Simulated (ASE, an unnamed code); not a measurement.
# Structural relaxation of cubic perovskite-type KMgH3, displaced supercell (135 atoms), part 2 of 2

Aim: bring cubic perovskite-type KMgH3, displaced supercell (135 atoms) to a nearby minimum of the energy and see what moves.

unnamed code; Kohn-Sham DFT, PBE, PAW (set soft_2), plane waves.

The cell: 27 K, 27 Mg and 81 H. Sampling is at Γ alone, for a cell whose shortest periodic width is 12 Å.

So far. Step 3 (Cell and atoms relaxed): The relaxation changed the energy by -11.1 meV/atom, and atoms moved by 0.082 Å r.m.s., 0.17 Å at most.

## Step 5: Single point at the relaxed geometry (continued)

Electrostatic potential energy in the ac plane at fractional y = 0.166, with atoms of Mg and H within 0.2 Å of it. With pseudopotentials it is smooth inside the atoms' cores, unlike the true potential.

Values in eV, 13 rows by 16 columns, each cell a mean:
```
  7   6  -2   3   7   7   7   2  -1   7   7   7   5  -4   6   7
 -1   0 -29 -16   4  -4   3 -20 -27   1  -2   3  -8 -33  -5   2
 -5  -1 -36 -21   3  -9   3 -25 -33   1  -6   2 -11 -40  -8   0
  7   6   0   3   7   7   7   3   1   6   7   7   5  -1   5   7
  7   7 -11   1   7   7   7  -2  -8   7   7   7   5 -14   6   7
  6   3 -11  -4   6   6   5  -6 -10   4   6   6  -1 -12   1   6
-11  -3 -50 -30   2 -18   2 -35 -46  -1 -14  -1 -17 -55 -12  -4
  7   5  -2   1   6   7   6   0  -2   5   7   7   3  -3   3   7
  7   7 -14   0   7   7   7  -3 -11   7   7   7   5 -18   6   7
  7   5   0   2   7   7   6   2   1   6   7   7   4   0   4   7
 -9  -3 -46 -27   2 -15   2 -32 -43  -1 -12   0 -15 -51 -11  -3
  4   2 -17  -8   5   3   5 -11 -16   3   4   5  -3 -20  -1   5
  7   7  -8   1   7   7   7  -1  -6   7   7   7   5 -11   6   7
```
Columns run along a (12.1 Å; values clipped at the 3rd and 97th percentile), rows up along c (12.1 Å). Atoms in or near the plane, at fractional coordinates: Mg at (0.17, 0.17), H at (0.17, 0.00), H at (0.00, 0.17), Mg at (0.17, 0.50), H at (0.17, 0.33), H at (0.00, 0.50), Mg at (0.17, 0.83), H at (0.17, 0.67), H at (0.00, 0.83), Mg at (0.50, 0.17), H at (0.50, 0.00), H at (0.33, 0.17), Mg at (0.50, 0.50), H at (0.50, 0.33) and more.

Valence density in the ac plane at fractional y = 0.166, with atoms of Mg and H within 0.2 Å of it. It is the smooth field of the valence electrons, not physical close to the nuclei.

Values in e/Å³, 13 rows by 16 columns, each cell a mean:
```
 0  0  0  0  0  0  0  0  0  0  0  0  0  0  0  0
 0  0  5  2  0  1  0  3  5  0  0  0  1  6  0  0
 1  0  7  3  0  1  0  4  6  0  1  0  1  9  1  0
 0  0  0  0  0  0  0  0  0  0  0  0  0  0  0  0
 0  0  1  0  0  0  0  0  1  0  0  0  0  1  0  0
 0  0  1  0  0  0  0  1  1  0  0  0  0  1  0  0
 1  0 12  4  0  1  0  6 10  0  1  0  2 14  1  1
 0  0  0  0  0  0  0  0  0  0  0  0  0  0  0  0
 0  0  1  0  0  0  0  1  1  0  0  0  0  1  0  0
 0  0  0  0  0  0  0  0  0  0  0  0  0  0  0  0
 1  0 11  4  0  1  0  5  9  0  1  0  2 12  1  0
 0  0  2  1  0  0  0  1  2  0  0  0  0  3  0  0
 0  0  1  0  0  0  0  0  1  0  0  0  0  1  0  0
```
Columns run along a (12.1 Å), rows up along c (12.1 Å). Atoms in or near the plane, at fractional coordinates: Mg at (0.17, 0.17), H at (0.17, 0.00), H at (0.00, 0.17), Mg at (0.17, 0.50), H at (0.17, 0.33), H at (0.00, 0.50), Mg at (0.17, 0.83), H at (0.17, 0.67), H at (0.00, 0.83), Mg at (0.50, 0.17), H at (0.50, 0.00), H at (0.33, 0.17), Mg at (0.50, 0.50), H at (0.50, 0.33) and more.

Mean intrinsic-atomic-orbital charges: H -0.70, K +0.67, Mg +1.41 e. The largest share in the top eV of filled states is H s (100 % of the projected weight), and in the lowest eV of empty states Mg s (63 % of the projected weight).

A closer look about K126, picked at random: 13 atoms, nearest first, numbered in the order of the input, with positions taken from that point.

| atom | x | y | z | distance (Å) | bonds | intrinsic-atomic-orbital charge (e) |
| --- | --- | --- | --- | --- | --- | --- |
| K126 | 0.00 | 0.00 | 0.00 | 0.00 | 12 | 0.67 |
| H125 | 2.01 | 0.00 | -2.01 | 2.84 | 6 | -0.70 |
| H114 | 0.00 | -2.01 | 2.01 | 2.84 | 6 | -0.70 |
| H109 | 0.00 | -2.01 | -2.01 | 2.84 | 6 | -0.70 |
| H129 | 0.00 | 2.01 | 2.01 | 2.84 | 6 | -0.70 |
| H85 | -2.01 | 0.00 | 2.01 | 2.84 | 6 | -0.70 |
| H124 | 0.00 | 2.01 | -2.01 | 2.84 | 6 | -0.70 |
| H130 | 2.01 | 0.00 | 2.01 | 2.84 | 6 | -0.70 |
| H128 | 2.01 | 2.01 | 0.00 | 2.84 | 6 | -0.70 |
| H83 | -2.01 | 2.01 | 0.00 | 2.84 | 6 | -0.70 |
| H80 | -2.01 | 0.00 | -2.01 | 2.85 | 6 | -0.70 |
| H68 | -2.01 | -2.01 | 0.00 | 2.85 | 6 | -0.70 |
| H113 | 2.01 | -2.01 | 0.00 | 2.85 | 6 | -0.70 |

The column of bonds counts only the pairs H-K within 3.23 Å, H-Mg within 2.43 Å; other neighbours, such as metal atoms beside each other in a compound, aren't counted, and periodic images can show an atom twice.

## Step 6: A run with a doubtful setting

The input is spoilt on purpose; the run shows how that looks.

The input, input.yaml:

```yaml
crystal:
  lattice:
    - [12.075, 0.0, 0.0]
    - [0.0, 12.075, 0.0]
    - [0.0, 0.0, 12.075]
  atoms:
    [... the 135 atom lines of step 2 ...]
kpoints:
  mp_grid: { grid: [1, 1, 1] }
hamiltonian:
  xc: pbe
scf:
  occupations: { method: gaussian, width: 0.05 }
  max_iter: 100
output:
  forces: true
accuracy: 2.5
```

Launch:

```console
> dft run input.yaml --threads 4 --pin off --max-ram 8192MiB --backend cpu --events-out ev --progress --plain --runs-dir out
```

The job ended after 0.03 s (4 threads of Intel Xeon Platinum 8259CL at 2.50GHz (Skylake/Cascade Lake), shared host; peak memory 0.03 GiB).

The program refused the input before any cycle.

The program's message: “Error: YAML parse error: error: line 151 column 1: unknown variant `2.5`, expected one of low, medium, high”

The fault in the input: a value that the key doesn't take (accuracy = 2.5). The fix is to take out accuracy.

## Step 7: Another setting: basis.ecutrho_ratio = 9

Changed here: basis.ecutrho_ratio = 9.

input.yaml, the sections that differ from step 6:

```yaml
scf:
  occupations: { method: gaussian, width: 0.05 }
output:
  forces: true
  stress: true
  populations: true
  dos:
    method: { smearing: { sigma: 0.08 } }
    de: 0.1
    projected: { site_lists: { H: [H], K: [K], Mg: [Mg] } }
  eigenvalues: true
basis:
  ecutrho_ratio: 9
# crystal, kpoints, hamiltonian: as in step 6
# accuracy: removed
```

It took 25 s on 4 threads; peak memory 3.4 GiB; 93 s of CPU time.

Geometry and reference: those of the single point at the start.

Forces differ from those of the single point at the start by 0.007 meV/Å r.m.s., 0.0036 % of their size. It took 1.3 times the reference's time (shared host, so rough).

## Step 8: Outcome

```
energy change in the relaxation                  : -11.07 meV/atom
r.m.s. displacement                              : 0.082 Å
largest displacement                             : 0.175 Å
free energy per atom                             : -702.1015 eV/atom
density                                          : 1.694 g/cm³
pressure                                         : -0.001668 GPa
r.m.s. force component                           : 0.00025 eV/Å
gap (highest filled to lowest empty level) : 3.715 eV
wall time of the 4 DFT runs                      : 2.3 min
```

In words: Relaxation lowers the energy by 11.1 meV/atom and moves atoms by 0.082 Å r.m.s.; the r.m.s. force component goes from 0.20 to 2.5e-4 eV/Å, the pressure goes from 0.17 to -0.0017 GPa, and the gap from 3.48 to 3.72 eV. Displacements are taken in the final cell, so they leave out its strain. By the final cutoffs no bond was broken or made. The r.m.s. move is of the size of the random displacements put into the start (0.087 Å r.m.s. in three dimensions). The cell shrank by 0.1 % in volume. From the first step to the last the energy fell by 1.494 eV, across changes of basis, and the largest move was 0.17 Å (K26). The H-K bonds go from 2.848 Å (spread 0.071) to 2.845 Å (spread 0.000). Counting bonds as in the table, all H atoms have 6, all K atoms have 12 and all Mg atoms have 6 bonded neighbours. Filled and empty levels are parted by 3.72 eV at Γ alone; the mesh holds the band edges only if they fold onto it, so the gap at this level can be narrower or closed, while semilocal functionals tend to narrow gaps against experiment.

[Logs are printed without paths, hosts, clocks, repeated set-up lines and the standing remarks that a program may print on its own settings, such as how far it seeks lower states.]

[Hosts, paths, dates, database ids (printed as entryN), source tags and the programs' standing remarks are cut or masked in the printed files.]
